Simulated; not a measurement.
# BP (F-43m) under biaxial strain in the (111) plane, part 2 of 3

Wanted: the shifts of the zone-centre modes of BP (F-43m) with strain.

DFT LDA, scalar-relativistic, plane waves, PAW; PAW set soft_1.

So far. Step 3 (Tight relaxation): The forces vanish by symmetry and the pressure is 0.000 GPa, within the tolerances set. The cell now holds 11.32 Å³/atom.

## Step 4: Modes at rest

The modes at rest are the reference of the series, and the response to a field gives the dielectric tensor and the Born charges.

input.yaml reads:

```yaml
crystal:
  lattice:
    - [0.0, 2.24529122, 2.24529122]
    - [2.24529122, 0.0, 2.24529122]
    - [2.24529122, 2.24529122, 0.0]
  atoms:
    - { symbol: B, position: [0.0, 0.0, 0.0] }
    - { symbol: P, position: [0.75, 0.75, 0.75] }
kpoints:
  mp_grid: { grid: [12, 12, 12] }
hamiltonian:
  xc: lda
  pseudopotentials: { kind: paw, paw: { folder: soft_1 }, xc_functional: pbe }
scf:
  occupations: { method: fixed }
output:
  eigenvalues: true
phonons:
  method: dfpt
  dielectric: true
  rigid_motions: translations
```

Command:

```sh
> dft run input.yaml --threads 4 --pin off --max-ram 10240MiB --backend cpu --events-out ev --progress --plain --runs-dir out
```

Numbers of over 12 decimals in the logs are rounded to 6 here.

What it wrote:

```text
[...]
Crystal: 2 atoms, lattice volume = 22.639 Å³
Basis set: ecut = 420 eV, 459 PW (Γ), exchange–correlation on 48×48×48 points (8 copies of the dense FFT grid, shifted against one another)
Bands: 8, of which v1, the nominal top of the filled ones, is band 4 counted from 1 (3 counted from 0)
Symmetry: 24 space group operations
k-points: 280 of 1728 (irreducible under 4 space group operations, time reversal used)
[...]
SCF iter   1: F=—  HF=-877.483926 eV  |F-HF|=—  |Δ(HF+E_count)|=         —  Δρ=9.63e-2  dr2=2.35e0  ethr=3.10e-3  ⟨swp⟩=5.2  Hψ=16403  notcnv=0  defer=531
[...]
SCF iter   7: F=-876.637424 eV  HF=-876.637424 eV  |F-HF|=5.62e-11  |Δ(HF+E_count)|=   2.23e-9  Δρ=5.50e-7  dr2=8.83e-11  ethr=1.25e-12  ⟨swp⟩=9.3  Hψ=19130  notcnv=0
SCF 1 converged in 7 iterations: F = -876.637424 eV  dr2 = 8.83e-11
[...]
NSCF: frozen V_eff on 1 k-points
DFPT response loops at Γ: preconditioner auto → none (the input reference at scf.mixing.eps_inf says where Resta's filter doesn't serve); β = 0.50; Broyden in place of MSR1
── the response to a field inside a basis, on 12×12×12 k-points: an SCF that follows is theirs, and a resumed run solves both again ──
Bands: 5, of which v1, the nominal top of the filled ones, is band 4 counted from 1 (3 counted from 0)
k-points: 182 of 1728 (irreducible under 6 space group operations, time reversal used)
[...]
Eigensolver: Dense (182 Hₖ)
SCF iter   1: F=—  HF=-876.637631 eV  |F-HF|=—  |Δ(HF+E_count)|=         —  Δρ=1.28e-4  dr2=4.42e-7  ethr=1.00e-1
[...]
SCF iter   3: F=-876.637632 eV  HF=-876.637632 eV  |F-HF|=2.97e-9  |Δ(HF+E_count)|=   1.84e-7  Δρ=3.61e-6  dr2=3.82e-9  ethr=1.41e-9
SCF 1 converged in 3 iterations: F = -876.637632 eV  dr2 = 3.82e-9
[...]
SCF converged after 7 iterations
Free energy (F): -876.637424 eV
[...]
Internal energy: -876.637424 eV  (E = F + TS)
E sigma→0 (E₀):  -876.637424 eV
Fermi energy:    9.465788 eV
[...]
--- Band table (eV; the first three rows and the last of 280) ---
[...]
--- Phonons (Γ-DFPT): 2 representative perturbations + reference, on 280 of 1728 k-points (Σ response iterations 5) ---
  k mesh reduced under 4 symmetry operations, with k and −k counted as one. Each operation leaves every solved perturbation unchanged. A smaller set is not considered because the run solves the response to a homogeneous field
  ASR residual: 2.555e-4 → 0.000e0 eV/Å²; symmetrization residual: 1.256e-7 eV/Å²
  ASR residual per site (eV/Å²): 1.82e-4 2.55e-4
  Γ frequencies (cm⁻¹): 0.00 0.00 0.00 820.90 820.90 820.90
  ε∞ (high-frequency dielectric tensor):
        9.184069     0.000000    -0.000000
        0.000000     9.184069     0.000000
       -0.000000     0.000000     9.184069
  ε⁰ (static dielectric tensor: ions relaxed, cell fixed):
        9.349081     0.000000    -0.000000
        0.000000     9.349081     0.000000
       -0.000000     0.000000     9.349081
  ε⁰ − ε∞ (ionic part):
        0.165012     0.000000    -0.000000
        0.000000     0.165012     0.000000
       -0.000000     0.000000     0.165012
  softest optical mode at Γ: 820.90 cm⁻¹; the repairs (sum rule, projections) moved no ω² at Γ by more than (2.14 cm⁻¹)²
  Born effective charges Z* (e; rows j = field, columns β = displacement):
    site 0:
        -0.64028   -0.00000    0.00000
        -0.00000   -0.64028   -0.00000
        -0.00000   -0.00000   -0.64028
    site 1:
         0.64028    0.00000   -0.00000
         0.00000    0.64028    0.00000
         0.00000    0.00000    0.64028
  Z* charge neutrality: 2.390e-5 e pre-enforcement
  solved inside a basis spanned on kpoints, on 12×12×12 k-points, its susceptibility summed on 16×16×16: ε∞ is read to err by 2.5e-2, Z* by 5.5e-3 e (field_mesh: kpoints solves on kpoints); Z* is corrected for what the basis lacks
  optical modes at Γ without the LO–TO term, one row a degenerate level:
      ω (cm⁻¹)  modes    IR ((D/Å)²/amu)
        820.90      3             3.5408
  optical modes at Γ + LO–TO along q̂ = [1.0000, 0.0000, 0.0000]:
      ω (cm⁻¹)  modes    IR ((D/Å)²/amu)
        820.90      2             2.3606
        828.24      1             1.1803
  optical modes at Γ + LO–TO along q̂ = [0.0000, 1.0000, 0.0000]:
      ω (cm⁻¹)  modes    IR ((D/Å)²/amu)
        820.90      2             2.3606
        828.24      1             1.1803
  optical modes at Γ + LO–TO along q̂ = [0.0000, 0.0000, 1.0000]:
      ω (cm⁻¹)  modes    IR ((D/Å)²/amu)
        820.90      2             2.3606
        828.24      1             1.1803
```

Wall time 17 s (4 threads of Arm Neoverse N1, shared host); peak memory 0.5 GiB; 62 s of CPU time.

In the SCF lines HF is the Harris–Foulkes energy and dr2 the Hartree energy of the density residual, in eV; the loop may stop once dr2 is under the threshold and the program's other checks hold. Hψ counts applications of the Hamiltonian.

This step gave:

| Property | Result |
| --- | --- |
| sum-rule residual before enforcement | 2.55e-4 eV/Å² |
| miss of the charge sum rule | 2.39e-5 e |
| estimated error of the dielectric tensor | 0.02525 |
| estimated error of the Born charges | 0.005466 e |
| point group | -43m |
| highest optical mode at the zone centre (no LO-TO term) | 820.9 cm⁻¹ |
| lowest optical zone-centre mode | 820.9 cm⁻¹ |
| mean high-frequency dielectric constant | 9.184 |
| largest Born charge (third of the trace) | -0.6403 e |
| mean static dielectric constant | 9.349 |
| top of the zone-centre spectrum with the field | 828.2 cm⁻¹ |

Without the LO-TO term. Patterns of degenerate modes are one choice out of their space. Modes at Γ, with each element's share of the kinetic energy:

```csv
mode,frequency (cm⁻¹),symmetry,B %,P %
1,0.0,acoustic,26,74
2,0.0,acoustic,26,74
3,0.0,acoustic,26,74
4,820.9,T2,74,26
5,820.9,T2,74,26
6,820.9,T2,74,26
```

Displacements in mode 4 (820.9 cm⁻¹), the largest set to 1:
```
B1   0.00  1.00  0.34
P2   0.00 -0.35 -0.12
```

Optical modes at the zone centre, without and with the macroscopic field of the longitudinal modes; each column is sorted by frequency, so a row need not hold one and the same mode. Modes with and without the field, by row:

```csv
rank among optical modes,no field (cm⁻¹),"q along (1, 0, 0) (cm⁻¹)"
1,820.9,820.9
2,820.9,820.9
3,820.9,828.2
```

Born charge (rows field, columns displacement) (e), principal values of the symmetric part by kind of site:

```csv
atom,atoms with these values,low,middle,high,mean
B1,1,-0.6403,-0.6403,-0.6403,-0.6403
P2,1,0.6403,0.6403,0.6403,0.6403
```

In full for B1:

```
-0.6403  0.0000  0.0000
 0.0000 -0.6403  0.0000
 0.0000  0.0000 -0.6403
```

High-frequency dielectric tensor:

```
9.18 0.00 0.00
0.00 9.18 0.00
0.00 0.00 9.18
```

Static dielectric tensor (ions relaxed, fixed cell):

```
9.35 0.00 0.00
0.00 9.35 0.00
0.00 0.00 9.35
```

Transverse modes. Lines of the infrared spectrum (strongest = 100):

```csv
position (cm⁻¹),label,relative intensity
821,T2,100
```

Before it was imposed, the acoustic sum rule was missed by 2.6e-4 eV/Å² and the charge sum rule by 2.4e-5 e. Small misses are needed for a sound result but don't prove that mesh and cutoff are converged. The lowest optical mode is real, 821 cm⁻¹.

## Step 5: Relaxation of a member: biaxial strain of +4 % in the (111) plane

The cell takes a biaxial strain of +4 % in the (111) plane. The strained lengths are held, while the rest of the cell and the atoms relax.

input.yaml reads:

```yaml
crystal:
  lattice:
    - [-0.0687269391, 2.2663759297, 2.2663759297]
    - [2.2663759297, -0.0687269391, 2.2663759297]
    - [2.2663759297, 2.2663759297, -0.0687269391]
  atoms:
    - { symbol: B, position: [0.0009710783, 0.0009710783, 0.0009710783] }
    - { symbol: P, position: [0.7490289217, 0.7490289217, 0.7490289217] }
  conventional_axes: [[-1, 1, 0], [0, -1, 1], [1, 1, 1]]
kpoints:
  mp_grid: { grid: [12, 12, 12] }
hamiltonian:
  xc: lda
  pseudopotentials: { kind: paw, paw: { folder: soft_1 }, xc_functional: pbe }
scf:
  occupations: { method: gaussian, width: 0.02 }
output:
  forces: true
  stress: true
  eigenvalues: true
relax:
  adjacent_minimum: "off"
  f_tol: 0.001
  max_steps: 60
  cell: { stress_tol: 0.01, fix: [a, b, gamma] }
```

What it wrote:

```text
[...]
Crystal: 2 atoms, lattice volume = 24.341 Å³
Basis set: ecut = 420 eV, 501 PW (Γ)
Bands: 8, of which v1, the nominal top of the filled ones, is band 4 counted from 1 (3 counted from 0)
Symmetry: 6 space group operations
[...]
k-points: 189 of 1728 (time reversal used)
[...]
--- Band table (eV; the first three rows and the last of 189) ---
[...]
--- Relaxed structure (4 steps of the walk, 4 accepted, 1 SCFs on fresh bases) ---
[...]
cell:  # Å, volume = 24.2972 Å³
    - [-0.071403, 2.263699, 2.263699]
    - [2.263699, -0.071403, 2.263699]
    - [2.263699, 2.263699, -0.071403]
  atoms:
    - { symbol: B, position: [0.00123556, 0.00123556, 0.00123556] }
    - { symbol: P, position: [0.748764, 0.748764, 0.748764] }
[key lines of the parts left out:]
SCF converged after 5 iterations
Free energy (F): -876.540098 eV
Fermi energy:    9.175716 eV
P = ⅓ Tr σ = -10.6157 GPa (-106.157 kbar)
```

It took 11 s on 4 threads; peak memory 0.35 GiB; 41 s of CPU time.

Step by step:

```csv
step,energy less that of the first step (eV),largest force component (eV/Å),pressure (GPa),volume (Å³)
1,0.0000,0.0335,-10.84,24.34
2,-0.0002,0.0014,-10.54,24.29
3,-0.0002,0.0036,-10.59,24.29
4,-0.0002,0.0003,-10.61,24.30
5*,-0.0002,0.0003,-10.62,24.30
```

Relaxation steps marked * repeat the geometry before them on a plane-wave basis chosen anew for their cell, so energy and pressure can jump there.

The run keeps the 6 symmetry operations that it works with, so distortions that break them were not tested.

```csv
"conventional cell, symmetrised",before,after,change
a (Å),3.302,3.302,+0.0 %
b (Å),3.302,3.302,+0.0 %
c (Å),7.732,7.718,-0.2 %
volume (Å³/atom),12.17,12.15,-0.2 %
```

Final coordinates:

```xyz
2
Lattice="-0.0714 2.2637 2.2637 2.2637 -0.0714 2.2637 2.2637 2.2637 -0.0714" Properties=species:S:1:pos:R:3 pbc="T T T"
B     0.0055    0.0055    0.0055
P     3.3365    3.3365    3.3365
```

This step gave:

| Quantity | Value |
| --- | --- |
| pressure | -10.62 GPa |
| gap on the k-mesh | 0.9465 eV |
| volume per atom | 12.15 Å³ |

The largest force component left is 0.27 meV/Å.

## Step 6: Modes of this member: biaxial strain of +4 % in the (111) plane

The zone-centre modes follow for biaxial strain of +4 % in the (111) plane, with the response to a field.

input.yaml, the sections that differ from step 5:

```yaml
crystal:
  lattice:
    - [-0.0714034125, 2.2636994563, 2.2636994563]
    - [2.2636994563, -0.0714034125, 2.2636994563]
    - [2.2636994563, 2.2636994563, -0.0714034125]
  atoms:
    - { symbol: B, position: [0.0012355624, 0.0012355624, 0.0012355624] }
    - { symbol: P, position: [0.7487644376, 0.7487644376, 0.7487644376] }
scf:
  occupations: { method: fixed }
output:
  eigenvalues: true
phonons:
  method: dfpt
  dielectric: true
  rigid_motions: translations
# kpoints, hamiltonian: as in step 5
# relax: removed
```

What it wrote:

```text
[...]
Crystal: 2 atoms, lattice volume = 24.297 Å³
Basis set: ecut = 420 eV, 501 PW (Γ), exchange–correlation on 48×48×48 points (8 copies of the dense FFT grid, shifted against one another)
Bands: 8, of which v1, the nominal top of the filled ones, is band 4 counted from 1 (3 counted from 0)
Symmetry: 6 space group operations
k-points: 476 of 1728 (irreducible under 2 space group operations, time reversal used)
[...]
SCF iter   1: F=—  HF=-877.240313 eV  |F-HF|=—  |Δ(HF+E_count)|=         —  Δρ=8.53e-2  dr2=2.00e0  ethr=3.10e-3  ⟨swp⟩=5.2  Hψ=27895  notcnv=0  defer=928
[...]
SCF iter   8: F=-876.540098 eV  HF=-876.540098 eV  |F-HF|=1.59e-12  |Δ(HF+E_count)|=  5.87e-11  Δρ=1.02e-7  dr2=3.26e-12  ethr=1.25e-12  ⟨swp⟩=10.4  Hψ=28358  notcnv=0
SCF 1 converged in 8 iterations: F = -876.540098 eV  dr2 = 3.26e-12
[...]
Bands: 5, of which v1, the nominal top of the filled ones, is band 4 counted from 1 (3 counted from 0)
k-points: 182 of 1728 (time reversal used)
[...]
Eigensolver: Dense (182 Hₖ)
SCF iter   1: F=—  HF=-876.540251 eV  |F-HF|=—  |Δ(HF+E_count)|=         —  Δρ=1.07e-4  dr2=3.39e-7  ethr=1.00e-1
[...]
SCF iter   2: F=-876.540252 eV  HF=-876.540252 eV  |F-HF|=1.47e-7  |Δ(HF+E_count)|=   4.33e-7  Δρ=5.39e-5  dr2=8.65e-8  ethr=4.24e-9
SCF 1 converged in 2 iterations: F = -876.540252 eV  dr2 = 8.65e-8
[...]
SCF converged after 8 iterations
Free energy (F): -876.540098 eV
[...]
Internal energy: -876.540098 eV  (E = F + TS)
E sigma→0 (E₀):  -876.540098 eV
Fermi energy:    8.702776 eV
[...]
--- Band table (eV; the first three rows and the last of 476) ---
[...]
ASR residual: 1.596e-5 → 0.000e0 eV/Å²; symmetrization residual: 2.463e-7 eV/Å²
  ASR residual per site (eV/Å²): 1.59e-5 1.60e-5
  Γ frequencies (cm⁻¹): 0.00 0.00 0.00 743.07 743.07 801.86
  ε∞ (high-frequency dielectric tensor):
        9.307569    -0.188371    -0.188371
       -0.188371     9.307569    -0.188371
       -0.188371    -0.188371     9.307569
  ε⁰ (static dielectric tensor: ions relaxed, cell fixed):
        9.380111    -0.181277    -0.181277
       -0.181277     9.380111    -0.181277
       -0.181277    -0.181277     9.380111
  ε⁰ − ε∞ (ionic part):
        0.072542     0.007094     0.007094
        0.007094     0.072542     0.007094
        0.007094     0.007094     0.072542
[...]
Born effective charges Z* (e; rows j = field, columns β = displacement):
    site 0:
        -0.40867   -0.03053   -0.03053
        -0.03053   -0.40867   -0.03053
        -0.03053   -0.03053   -0.40867
    site 1:
         0.40867    0.03053    0.03053
         0.03053    0.40867    0.03053
         0.03053    0.03053    0.40867
  Z* charge neutrality: 1.483e-3 e pre-enforcement
[...]
optical modes at Γ without the LO–TO term, one row a degenerate level:
      ω (cm⁻¹)  modes    IR ((D/Å)²/amu)
        743.07      2             0.8233
        801.86      1             0.6353
  optical modes at Γ + LO–TO along q̂ = [1.0000, 0.0000, 0.0000]:
      ω (cm⁻¹)  modes    IR ((D/Å)²/amu)
        743.07      1             0.4117
        744.77      1             0.4118
        803.14      1             0.6351
  optical modes at Γ + LO–TO along q̂ = [0.0000, 1.0000, 0.0000]:
      ω (cm⁻¹)  modes    IR ((D/Å)²/amu)
        743.07      1             0.4117
        744.77      1             0.4118
        803.14      1             0.6351
  optical modes at Γ + LO–TO along q̂ = [0.0000, 0.0000, 1.0000]:
      ω (cm⁻¹)  modes    IR ((D/Å)²/amu)
        743.07      1             0.4117
        744.77      1             0.4118
        803.14      1             0.6351
```

The job ended after 24 s (4 threads; peak memory 0.63 GiB; 90 s of CPU time).

Numbers from this step:

```yaml
sum_rule_residual_before_enforcement: 1.60e-5 eV/Å²
miss_of_the_charge_sum_rule: 0.001483 e
estimated_error_of_the_dielectric_tensor: 0.03088
estimated_error_of_the_born_charges: 0.006557 e
point_group: 3m
highest_optical_mode_at_the_zone_centre_no_lo_to_term: 801.9 cm⁻¹
lowest_optical_zone_centre_mode: 743.1 cm⁻¹
mean_high_frequency_dielectric_constant: 9.308
largest_born_charge_third_of_the_trace: -0.4087 e
mean_static_dielectric_constant: 9.380
top_of_the_zone_centre_spectrum_with_the_field: 803.1 cm⁻¹
```

Without the LO-TO term. Patterns of degenerate modes are one choice out of their space. The modes at Γ (shares of kinetic energy by element, %):

```csv
mode,frequency (cm⁻¹),symmetry,B %,P %
1,0.0,acoustic,26,74
2,0.0,acoustic,26,74
3,0.0,acoustic,26,74
4,743.1,E,74,26
5,743.1,E,74,26
6,801.9,A1,74,26
```

Displacements in mode 5 (743.1 cm⁻¹), the largest set to 1:
```
B1   0.00  1.00 -1.00
P2   0.00 -0.35  0.35
```

Displacements in mode 6 (801.9 cm⁻¹), the largest set to 1:
```
B1   1.00  1.00  1.00
P2  -0.35 -0.35 -0.35
```

Transverse modes. Lines of the infrared spectrum (strongest = 100):

```csv
position (cm⁻¹),label,relative intensity
743,E,100
802,A1,77
```

Without the LO-TO term the lowest optical mode is real, 743 cm⁻¹, and the highest lies at 801.9 cm⁻¹.

Between step 4 and this run (strain 4 %) the value for the highest optical mode at the zone centre (no LO-TO term) moves from 821 cm⁻¹ to 802 cm⁻¹ (-2 %).

## Step 7: A member of the series: biaxial strain of -4 % in the (111) plane

The cell takes a biaxial strain of -4 % in the (111) plane. The strained lengths are held, while the rest of the cell and the atoms relax.

input.yaml reads:

```yaml
crystal:
  lattice:
    - [0.0701704249, 2.2256499962, 2.2256499962]
    - [2.2256499962, 0.0701704249, 2.2256499962]
    - [2.2256499962, 2.2256499962, 0.0701704249]
  atoms:
    - { symbol: B, position: [-0.001265853, -0.001265853, -0.001265853] }
    - { symbol: P, position: [0.751265853, 0.751265853, 0.751265853] }
  conventional_axes: [[-1, 1, 0], [0, -1, 1], [1, 1, 1]]
kpoints:
  mp_grid: { grid: [12, 12, 12] }
hamiltonian:
  xc: lda
  pseudopotentials: { kind: paw, paw: { folder: soft_1 }, xc_functional: pbe }
scf:
  occupations: { method: gaussian, width: 0.02 }
output:
  forces: true
  stress: true
  eigenvalues: true
relax:
  adjacent_minimum: "off"
  f_tol: 0.001
  max_steps: 60
  cell: { stress_tol: 0.01, fix: [a, b, gamma] }
```

What it wrote:

```text
[...]
Crystal: 2 atoms, lattice volume = 21.007 Å³
Basis set: ecut = 420 eV, 423 PW (Γ)
Bands: 8, of which v1, the nominal top of the filled ones, is band 4 counted from 1 (3 counted from 0)
Symmetry: 6 space group operations
[...]
k-points: 189 of 1728 (time reversal used)
[...]
--- Band table (eV; the first three rows and the last of 189) ---
[...]
--- Relaxed structure (4 steps of the walk, 4 accepted, 1 SCFs on fresh bases) ---
[...]
cell:  # Å, volume = 21.0597 Å³
    - [0.073940, 2.229420, 2.229420]
    - [2.229420, 0.073940, 2.229420]
    - [2.229420, 2.229420, 0.073940]
  atoms:
    - { symbol: B, position: [-0.00175545, -0.00175545, -0.00175545] }
    - { symbol: P, position: [0.751755, 0.751755, 0.751755] }
[key lines of the parts left out:]
SCF converged after 4 iterations
Free energy (F): -876.521268 eV
Fermi energy:    11.033076 eV
P = ⅓ Tr σ = 14.7419 GPa (147.419 kbar)
```

Run time: 9.8 s. Hardware: 4 threads; peak memory 0.33 GiB; 37 s of CPU time.

Step by step:

```csv
step,energy less that of the first step (eV),largest force component (eV/Å),pressure (GPa),volume (Å³)
1,0.0000,0.0823,15.39,21.01
2,-0.0006,0.0345,14.81,21.06
3,-0.0006,0.0039,14.70,21.06
4,-0.0006,0.0001,14.74,21.06
5*,-0.0007,0.0001,14.74,21.06
```

Relaxation steps marked * repeat the geometry before them on a plane-wave basis chosen anew for their cell, so energy and pressure can jump there.

The run keeps the 6 symmetry operations that it works with, so distortions that break them were not tested.

```csv
"conventional cell, symmetrised",before,after,change
a (Å),3.048,3.048,+0.0 %
b (Å),3.048,3.048,+0.0 %
c (Å),7.831,7.851,+0.3 %
volume (Å³/atom),10.50,10.53,+0.3 %
```

The relaxed structure:

```
B P
1.0
     0.07394    2.22942    2.22942
     2.22942    0.07394    2.22942
     2.22942    2.22942    0.07394
B P
1 1
Direct
  0.99824 0.99824 0.99824
  0.75176 0.75176 0.75176
```

This step gave:

- pressure: 14.74 GPa
- gap on the k-mesh: 0.6509 eV
- volume per atom: 10.53 Å³

The largest force component left is 0.050 meV/Å.

(Continued in part 3 of 3.)

[Logs are printed without paths, hosts, clocks, repeated set-up lines and the standing remarks that a program may print on its own settings, such as how far it seeks lower states.]

[Hosts, paths, dates, database ids (printed as entryN), source tags and the programs' standing remarks are cut or masked in the printed files.]
